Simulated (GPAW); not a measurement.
# Se on a S site in NaTiS2: the Se K absorption edge

Aim: near-edge spectra at the defect, next to it and farther off in Se on a S site in NaTiS2.

Calculated with GPAW 26.7.0; X-ray absorption from dipole matrix elements to empty bands, plane-wave PAW PBE.

## 1. The structure

The cell holds 16 atoms: 4 Ti, 1 Se, 7 S and 4 Na. Its edges and angles: a = 6.938 Å, b = 6.938 Å, c = 7.944 Å, α = 115.9°, β = 64.1°, γ = 120.0°. It derives from NaTiS2. Se on a S site, neutral, in a 16-site supercell of NaTiS2.

As a file:

```cif
data_structure
_symmetry_space_group_name_H-M 'P 1'
_symmetry_Int_Tables_number 1
_cell_length_a 6.9380
_cell_length_b 6.9380
_cell_length_c 7.9439
_cell_angle_alpha 115.893
_cell_angle_beta 64.107
_cell_angle_gamma 120.000
_cell_volume 285.97
loop_
_atom_site_label
_atom_site_type_symbol
_atom_site_fract_x
_atom_site_fract_y
_atom_site_fract_z
_atom_site_occupancy
Ti1 Ti 0.00000 0.00000 0.00000 1
Ti2 Ti 0.00000 0.50000 0.00000 1
Ti3 Ti 0.50000 0.50000 0.00000 1
Ti4 Ti 0.50000 0.00000 0.00000 1
Se5 Se 0.27400 0.72600 0.17800 1
S6 S 0.27400 0.22600 0.17800 1
S7 S 0.77400 0.22600 0.17800 1
S8 S 0.77400 0.72600 0.17800 1
S9 S 0.72600 0.27400 0.82200 1
S10 S 0.72600 0.77400 0.82200 1
S11 S 0.22600 0.77400 0.82200 1
S12 S 0.22600 0.27400 0.82200 1
Na13 Na 0.50000 0.50000 0.50000 1
Na14 Na 0.50000 0.00000 0.50000 1
Na15 Na 0.00000 0.00000 0.50000 1
Na16 Na 0.00000 0.50000 0.50000 1
```

## 2. Relaxation

The cell was built by hand, so its atoms are relaxed first: near-edge features follow bond lengths closely.

relax.py

```python
import numpy as np
from ase import Atoms
from ase.parallel import parprint, paropen
from gpaw import GPAW, PW, FermiDirac, Mixer, MixerDif, setup_paths
from ase.optimize import BFGS

atoms = Atoms('Ti4SeS7Na4',
    cell=[[-3.469, 6.00848425, 0],
     [-3.469, -6.00848425, 0],
     [0, 4.00565617, 6.86]],
    scaled_positions=[[0, 0, 0],
     [0, 0.5, 0],
     [0.5, 0.5, 0],
     [0.5, 0, 0],
     [0.274, 0.726, 0.178],
     [0.274, 0.226, 0.178],
     [0.774, 0.226, 0.178],
     [0.774, 0.726, 0.178],
     [0.726, 0.274, 0.822],
     [0.726, 0.774, 0.822],
     [0.226, 0.774, 0.822],
     [0.226, 0.274, 0.822],
     [0.5, 0.5, 0.5],
     [0.5, 0, 0.5],
     [0, 0, 0.5],
     [0, 0.5, 0.5]],
    pbc=True)
atoms.calc = GPAW(legacy_gpaw=True, mode=PW(400, force_complex_dtype=True), xc='PBE', setups={},
    kpts={'size': (3, 3, 3), 'gamma': True}, occupations=FermiDirac(0.08),
    charge=0, mixer=Mixer(0.1, 5, 50), maxiter=150,
    convergence={'density': 0.0001, 'eigenstates': 1e-6}, txt='relax.txt')
steps = []
opt = BFGS(atoms, logfile='-')
opt.attach(lambda: steps.append([atoms.get_potential_energy(), float(np.linalg.norm(atoms.get_forces(), axis=1).max())]))
done = opt.run(fmax=0.06, steps=35)
out = dict(done=bool(done), steps=steps, frac=atoms.get_scaled_positions().tolist())
import json
with paropen('out.json', 'w') as f:
    json.dump(out, f)
```

Started as:

```bash
OMP_NUM_THREADS=1 mpirun -n 4 gpaw python relax.py
```

Numbers of over 12 decimals in the logs are rounded to 6 here.

Output:

```text
Input parameters:
  convergence: {density: 0.0001,
                eigenstates: 1e-06}
  kpts: {gamma: True,
         size: (3, 3, 3)}
  maxiter: 150
  mixer: {backend: pulay,
          beta: 0.1,
          method: separate,
          nmaxold: 5,
          weight: 50}
  mode: {ecut: 400.0,
         force_complex_dtype: True,
         name: pw}
  occupations: {fixmagmom: False,
                name: fermi-dirac,
[...]
Forces in eV/Ang:
[...]
14 Na    0.00000    0.00861    0.00942
 15 Na   -0.00747   -0.00431    0.00942
Step     Time          Energy          fmax
BFGS:    0 23:29:00      -81.539423        5.265701
BFGS:    1 23:29:23      -82.914149        3.719580
BFGS:    2 23:29:52      -84.925820        1.065054
BFGS:    3 23:30:13      -85.037936        0.438669
[...]
BFGS:    9 23:31:34      -85.060934        0.062305
BFGS:   10 23:31:43      -85.061193        0.057781
[key lines of the parts left out:]
Converged after 5 iterations.
Dipole moment: (-0.000000, 5.493917, 3.399515) |e|*Ang
Free energy:    -85.061193
Fermi level: 6.67417
```

Elapsed: 3.5 min, on 4 MPI ranks of Intel Xeon Platinum 8375C at 2.90GHz (Ice Lake), shared host; peak memory 0.29 GiB.

In 10 steps the energy fell by 3509 meV (energies extrapolated to zero smearing) and the largest force to 0.058 eV/Å. Atom 5 (Se; the text counts from 1, the script from 0) is among those that moved most, by 0.30 Å.

## 3. The field without a hole

The ground state comes first: it tells whether the system has a gap, which decides how the excited electron is treated.

scf.py

```python
import numpy as np
from ase import Atoms
from ase.parallel import parprint, paropen
from gpaw import GPAW, PW, FermiDirac, Mixer, MixerDif, setup_paths
from gpaw.test import gen
setup_paths.insert(0, '.')
gen('Se', name='nch1s', xcname='PBE', corehole=(1, 0, 0), write_xml=True)
from gpaw.mpi import world
world.barrier()

atoms = Atoms('Ti4SeS7Na4',
    cell=[[-3.469, 6.00848425, 0],
     [-3.469, -6.00848425, 0],
     [0, 4.00565617, 6.86]],
    scaled_positions=[[0.0007609, 0.9992391, 0.9977185],
     [0.9919841, 0.4940871, 0.9961883],
     [0.5059132, 0.4940868, 0.9961889],
     [0.5059129, 0.0080159, 0.9961883],
     [0.2596208, 0.7403792, 0.2211383],
     [0.262847, 0.2367733, 0.210698],
     [0.7632277, 0.2367723, 0.2106981],
     [0.7632267, 0.737153, 0.210698],
     [0.7399134, 0.2600866, 0.7802599],
     [0.7365218, 0.7622955, 0.7880711],
     [0.2377044, 0.7622956, 0.7880712],
     [0.2377045, 0.2634782, 0.7880711],
     [0.5000504, 0.4999496, 0.4998492],
     [0.5029515, 0.0040053, 0.5050595],
     [0.9959942, 0.0040058, 0.5050597],
     [0.9959947, 0.4970485, 0.5050595]],
    pbc=True)
atoms.calc = calc = GPAW(legacy_gpaw=True, mode=PW(400, force_complex_dtype=True), xc='PBE', setups={4: 'nch1s'},
    kpts={'size': (4, 4, 4), 'gamma': True}, occupations=FermiDirac(0.05),
    charge=0, mixer=Mixer(0.1, 5, 50), maxiter=150,
    convergence={'density': 0.0001, 'eigenstates': 1e-6}, txt='scf.txt')
energy = atoms.get_potential_energy() + calc.get_reference_energy()
ef = calc.get_fermi_level()
out = dict(energy=energy, fermi=ef, forces=atoms.get_forces().tolist())
parprint(f'all-electron energy {energy:.4f} eV, Fermi level {ef:.4f} eV')
ev = np.array([[calc.get_eigenvalues(k, s) for k in range(len(calc.get_ibz_k_points()))] for s in range(calc.get_number_of_spins())])
out['homo'], out['lumo'], out['counts'] = ev[ev < ef].max(), ev[ev > ef].min(), sorted(set((ev < ef).sum((0, 2)).tolist()))
out['filled'] = (ev[:, 0] < ef).sum(1).tolist()
import json
with paropen('out.json', 'w') as f:
    json.dump(out, f)
```

Started as:

```bash
OMP_NUM_THREADS=1 mpirun -n 4 gpaw python scf.py
```

Output:

```text
Input parameters:
  convergence: {density: 0.0001,
                eigenstates: 1e-06}
  kpts: {gamma: True,
         size: (4, 4, 4)}
  maxiter: 150
  mixer: {backend: pulay,
          beta: 0.1,
          method: separate,
          nmaxold: 5,
          weight: 50}
  mode: {ecut: 400.0,
         force_complex_dtype: True,
         name: pw}
  occupations: {fixmagmom: False,
                name: fermi-dirac,
                width: 0.05}
  setups: {4: nch1s}
  xc: PBE

Initialize ...

[... PAW data sets ...]

Reference energy: -252677.371377  # eV

Spin-paired calculation

[... convergence settings ...]
Symmetries present (total): 2
  [... symmetry matrices ...]

64 k-points: 4 x 4 x 4 Monkhorst-Pack grid + [1/8,1/8,1/8]
24 k-points in the irreducible part of the Brillouin zone
       k-points in crystal coordinates                weights
   0:     0.00000000    0.00000000    0.00000000          1/64
   1:     0.00000000    0.00000000    0.25000000          2/64
   2:     0.00000000    0.00000000    0.50000000          1/64
   3:     0.25000000   -0.25000000   -0.25000000          2/64
   4:     0.25000000   -0.25000000    0.00000000          2/64
   5:     0.25000000   -0.25000000    0.25000000          2/64
   6:     0.25000000   -0.25000000    0.50000000          2/64
   7:     0.25000000    0.00000000   -0.25000000          4/64
   8:     0.25000000    0.00000000    0.00000000          4/64
   9:     0.25000000    0.00000000    0.25000000          4/64
          ...
  23:     0.50000000    0.50000000    0.50000000          1/64

Wave functions: Plane wave expansion
  Cutoff energy: 400.000 eV
  Number of coefficients (min, max): 5182, 5212
  Pulay-stress correction: 0.000000 eV/Ang^3 (de/decut=0.000000)
  Using FFTW library
  Wavefunction extrapolation:
    Improved wavefunction reuse through dual PAW basis

Occupation numbers: Fermi-Dirac:
  width: 0.0500  # eV

Eigensolver
   Davidson(niter=2)

Densities:
  Coarse grid: 35*35*40 grid
  Fine grid: 70*70*80 grid
  Total Charge: 0.000000

Density mixing:
  Method: separate
  Backend: pulay
  Linear mixing parameter: 0.1
  old densities: 5
  Width of damping distribution: 1.1
  Damping of long wavelength oscillations: 50

[... Hamiltonian set-up ...]
Number of atoms: 16
Number of atomic orbitals: 112
Number of bands in calculation: 79
Number of valence electrons: 124
Bands to converge: occupied

... initialized

Initializing position-dependent things.

Density initialized from atomic densities
Creating initial wave functions:
  79 bands from LCAO basis set

             Ti      Ti

               Ti
                S
                  Na
          S        S
           Tia      Na
             S
              Na
               S

         S       S

           Se

Atomic positions and initial magnetic moments

Positions:
   0 Ti    -3.469000   -2.002823    6.844349    ( 0.0000,  0.0000,  0.0000)
   1 Ti    -5.155181    6.981994    6.833852    ( 0.0000,  0.0000,  0.0000)
   2 Ti    -3.469000    4.061449    6.833856    ( 0.0000,  0.0000,  0.0000)
   3 Ti    -1.782819    6.981994    6.833852    ( 0.0000,  0.0000,  0.0000)
   4 Se    -3.469000   -2.002825    1.517009    ( 0.0000,  0.0000,  0.0000)
   5 S     -1.733183    1.000647    1.445388    ( 0.0000,  0.0000,  0.0000)
   6 S     -3.469000    4.007183    1.445389    ( 0.0000,  0.0000,  0.0000)
[...]
13 Na    -1.758633    5.021005    3.464708    ( 0.0000,  0.0000,  0.0000)
  14 Na    -3.469000    7.983442    3.464710    ( 0.0000,  0.0000,  0.0000)
  15 Na    -5.179367    5.021005    3.464708    ( 0.0000,  0.0000,  0.0000)

Unit cell:
           periodic     x           y           z      points  spacing
  1. axis:    yes   -3.469000    6.008484    0.000000    35     0.1648
  2. axis:    yes   -3.469000   -6.008484    0.000000    35     0.1648
  3. axis:    yes    0.000000    4.005656    6.860000    40     0.1715

  Lengths:   6.938000   6.938000   7.943858
  Angles:  115.892853  64.107147 120.000000

Effective grid spacing dv^(1/3) = 0.1800

iter:   1   -87.109084
iter:   2   -86.140950   -1.10  -1.23
iter:   3   -85.065748   -1.30  -1.32
iter:   4   -85.031117   -2.37  -1.54
iter:   5   -84.989423   -2.25  -1.57
iter:   6   -85.035871c  -2.01  -1.71
iter:   7   -84.995356c  -2.65  -1.97
iter:   8   -84.995328c  -3.61  -2.64
iter:   9   -84.994686c  -4.60  -2.78
iter:  10   -84.993731c  -4.26  -2.84
iter:  11   -84.993647c  -5.14  -3.24
iter:  12   -84.993633c  -5.28  -3.34
iter:  13   -84.993617c  -6.09c -3.48
iter:  14   -84.993600c  -5.82  -3.57
iter:  15   -84.993590c  -6.52c -3.85
iter:  16   -84.993588c  -7.34c -4.08c

Converged after 16 iterations.

Dipole moment: (-0.000000, 5.496170, 3.395705) |e|*Ang

Energy contributions relative to reference atoms: (reference = -252677.371377)

Kinetic:       +109.936053
Potential:     -108.482983
External:        +0.000000
XC:             -86.736266
Entropy (-ST):   -0.087196
Local:           +0.333206
SIC:             +0.000000
--------------------------
Free energy:    -85.037186
Extrapolated:   -84.993588

Showing only first 2 kpts
 Kpt  Band  Eigenvalues  Occupancy
  0    60      5.84751    2.00000
  0    61      5.89550    2.00000
  0    62      5.89551    2.00000
  0    63      6.61303    0.99044

  1    60      5.96426    2.00000
  1    61      6.00571    1.99999
  1    62      6.00573    1.99999
  1    63      6.75121    0.11652

Fermi level: 6.61207

No gap
No difference between direct/indirect transitions

Forces in eV/Ang:
  0 Ti    0.00000   -0.00000    0.01375
  1 Ti    0.02301   -0.01327    0.01603
  2 Ti    0.00000    0.02667    0.01601
  3 Ti   -0.02301   -0.01327    0.01603
  4 Se    0.00000   -0.00040    0.05939
  5 S     0.00847   -0.00454   -0.00846
  6 S     0.00000    0.00941   -0.00860
[...]
13 Na    0.00959   -0.00554    0.00915
 14 Na    0.00000    0.01108    0.00915
 15 Na   -0.00959   -0.00554    0.00915
Scalar-relativistic atomic PBE calculation for Se (Selenium, Z=34)
Core hole in 1s state (1s occupation: 2.0)
600 radial gridpoints.
|------------------------------------------------|
|------------------------------------------------|
[... the atom generator's iteration count ...]

Energy contributions:
-------------------------
Kinetic:    +2477.789467
XC:           -87.790224
Potential:  -4819.259293
-------------------------
Total:      -2429.260050

state      eigenvalue         ekin         rmax
-----------------------------------------------
1s^2.0 :  -459.242753   587.200225        0.029
2s^2.0 :   -59.035804   114.329805        0.165
2p^6.0 :   -51.951958   111.151680        0.132
3s^2.0 :    -7.842399    26.895981        0.502
3p^6.0 :    -5.622421    24.303443        0.500
3d^10.0:    -1.952373    19.200755        0.453
4s^2.0 :    -0.634914     3.625453        1.511
4p^4.0 :    -0.239319     2.237064        1.809
-----------------------------------------------
(units: Bohr and Hartree)

Generating PAW setup
Kinetic energy of the core from tauc = 2492.234147824937
Cutoffs:
rc(s)=1.600
rc(p)=1.900
rc(d)=1.600
rc(vbar)=1.440
rc(comp)=1.600
rc(nct)=1.900

Kinetic energy of the core states: 2461.590304
Charge: 0.0
Core electrons: 28.0
Valence electrons: 6.0
Pseudo-core charge: 1.078259
Shape function alpha=3.906
Pseudo-electron charge 7.368440
state    eigenvalue         norm
--------------------------------
4s(2) :    -0.634914     1.091049
*s    :     0.365086
4p(4) :    -0.239319     1.027021
*p    :     0.760681
*d    :     0.000000
--------------------------------

Diagonalizing with gridspacing h=0.050

state   all-electron     PAW
-------------------------------
4s:      -0.634914    -0.635422
4p:      -0.239319    -0.239692
*d:                    0.039336
*f:                    0.072876
-------------------------------
all-electron energy -252762.3650 eV, Fermi level 6.6121 eV
```

It took 71 s on 4 MPI ranks; peak memory 0.37 GiB; 4.7 min of CPU time.

The mesh shows no gap, so the system is treated as a metal and the core electron is put at the Fermi level (neutral cell).

## 4. Reference energy of the cell

The photon energy needs a difference of total energies, so the cell and mesh of the coming hole run are first run without a hole.

Changes to scf.py since step 3:

```diff
@@ -32,3 +32,3 @@
 atoms.calc = calc = GPAW(legacy_gpaw=True, mode=PW(400, force_complex_dtype=True), xc='PBE', setups={4: 'nch1s'},
-    kpts={'size': (4, 4, 4), 'gamma': True}, occupations=FermiDirac(0.05),
+    kpts={'size': (3, 3, 3), 'gamma': True}, occupations=FermiDirac(0.1),
     charge=0, mixer=Mixer(0.1, 5, 50), maxiter=150,
```

Output:

```text
Input parameters:
  convergence: {density: 0.0001,
                eigenstates: 1e-06}
  kpts: {gamma: True,
         size: (3, 3, 3)}
  maxiter: 150
  mixer: {backend: pulay,
          beta: 0.1,
          method: separate,
          nmaxold: 5,
          weight: 50}
  mode: {ecut: 400.0,
         force_complex_dtype: True,
         name: pw}
  occupations: {fixmagmom: False,
                name: fermi-dirac,
[...]
4s(2) :    -0.634914     1.091049
*s    :     0.365086
4p(4) :    -0.239319     1.027021
*p    :     0.760681
*d    :     0.000000
--------------------------------

Diagonalizing with gridspacing h=0.050

state   all-electron     PAW
-------------------------------
4s:      -0.634914    -0.635422
4p:      -0.239319    -0.239692
*d:                    0.039336
*f:                    0.072876
-------------------------------
all-electron energy -252762.3213 eV, Fermi level 6.6638 eV
[key lines of the parts left out:]
Converged after 17 iterations.
Dipole moment: (-0.000000, 5.495687, 3.399064) |e|*Ang
Free energy:    -85.128620
Fermi level: 6.66378
```

Elapsed: 39 s, on 4 MPI ranks; peak memory 0.28 GiB.

Reference energy: -252762.321 eV with the cores included.

[end of part 1 of 3]

[Banner, clock and machine lines of the logs are left out without a mark of their own.]

[Logs are printed without paths, hosts, clocks, repeated set-up lines and the standing remarks that a program may print on its own settings, such as how far it seeks lower states.]

[Hosts, paths, dates, database ids (printed as entryN), source tags and the programs' standing remarks are cut or masked in the printed files.]

[Lists of maxima count a maximum above −3 eV only where it reaches 4 % of the highest in the window and stands out from its surroundings by 2 % of it (1.5 % where it reaches 55 %); shoulders and weaker maxima are passed over, and of the rest the first, up to two pre-edge ones and the few strongest are named.]
